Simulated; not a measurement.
Computed results, one entry a study.

```
! title: CaO (Lime, Fm-3m): phonons and vibrational spectra
! method: DFT PBE, scalar-relativistic, plane waves, PAW
! program: unnamed code
! settings of one run: cutoff 420 eV, 8×8×8 k-mesh, 4×4×4 q-mesh, fixed occupations
! cost: 5 runs, 56 s in all on 4 threads of Arm Neoverse V1, shared host (the runs of this entry)
! notes: With the macroscopic field of the longitudinal modes the top of the zone-centre spectrum lies at 537 cm⁻¹, against 255 cm⁻¹ without it. These are harmonic frequencies at zero temperature: anharmonic shifts, linewidths and thermal expansion are left out.
! space group after relaxation (within 0.01 Å): Fm-3m
! volume per atom: 14.1 Å³
! gap on the k-mesh: 3.66 eV
! highest optical mode at the zone centre (no LO-TO term): 255 cm⁻¹
! top of the zone-centre spectrum with the field: 537 cm⁻¹
! lowest optical zone-centre mode: 255 cm⁻¹
! mean high-frequency dielectric constant: 3.79
! mean static dielectric constant: 16.7
! largest Born charge (third of the trace): 2.35 e
! lowest mode on the q mesh (acoustic modes at Γ apart): 122 cm⁻¹
! highest frequency on the path or at a solved wavevector: 537 cm⁻¹
! zero-point energy per atom: 51.6 meV
! heat capacity at 300 K: 21.3 J/(mol atoms K)
! vibrational entropy at 300 K: 21.2 J/(mol atoms K)
! Debye temperature (second moment): 544 K
! imaginary modes on the 4×4×4 q mesh: none
CELL_PARAMETERS angstrom
0.00000 2.41547 2.41547
2.41547 0.00000 2.41547
2.41547 2.41547 0.00000
ATOMIC_POSITIONS crystal
Ca 0.00000 0.00000 0.00000
O 0.50000 0.50000 0.50000
```

[Logs are printed without paths, hosts, clocks, repeated set-up lines and the standing remarks that a program may print on its own settings, such as how far it seeks lower states.]

[Hosts, paths, dates, database ids (printed as entryN), source tags and the programs' standing remarks are cut or masked in the printed files.]
